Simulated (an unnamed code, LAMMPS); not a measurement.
**What do other settings change for liquid Al2O3 at 3000 K (125 atoms)?**

Density of this cell: 2.78 g/cm³. The cell holds 125 atoms: 50 Al and 75 O. Cell: a = 11.504 Å, b = 11.504 Å, c = 11.504 Å, α = 90.0°, β = 90.0°, γ = 90.0°. 125 atoms (50 Al, 75 O) placed at random at 2.78 g/cm³, melted at 4500 K for 20 ps at fixed volume with the Morse and Coulomb pair potential with partial charges (Pedone, Malavasi, Menziani, Cormack and Segre, J. Phys. Chem. B 110, 11780 (2006)). Snapshot at the end of a hold of 20 ps at 3000 K and fixed volume.

Geometry: as built.

Reference run: Kohn-Sham DFT, PBE, PAW (set soft_2), plane waves (unnamed code), cutoff 420 eV, Γ point, fermi-dirac smearing of 0.05 eV.

* r.m.s. force component: 2.953 eV/Å
* pressure: 7.95 GPa
* gap (highest filled to lowest empty level): 0.5735 eV
* SCF cycles: 12
* time: 18 s on 8 threads of Arm Neoverse V2, shared host

Variants, in no order:
A. dispersion D3(BJ)
B. cutoff 600 eV
C. functional LDA

**Question.** Rank the variants by how far their forces lie from the reference's, least first.

B, A, C.

```csv
variant,"Δ force, r.m.s. (meV/Å)",share of r.m.s. force (%)
B. cutoff 600 eV,0.853,0.0289
A. dispersion D3(BJ),6.83,0.231
C. functional LDA,190,6.43
```

[Logs are printed without paths, hosts, clocks, repeated set-up lines and the standing remarks that a program may print on its own settings, such as how far it seeks lower states.]

[Hosts, paths, dates, database ids (printed as entryN), source tags and the programs' standing remarks are cut or masked in the printed files.]
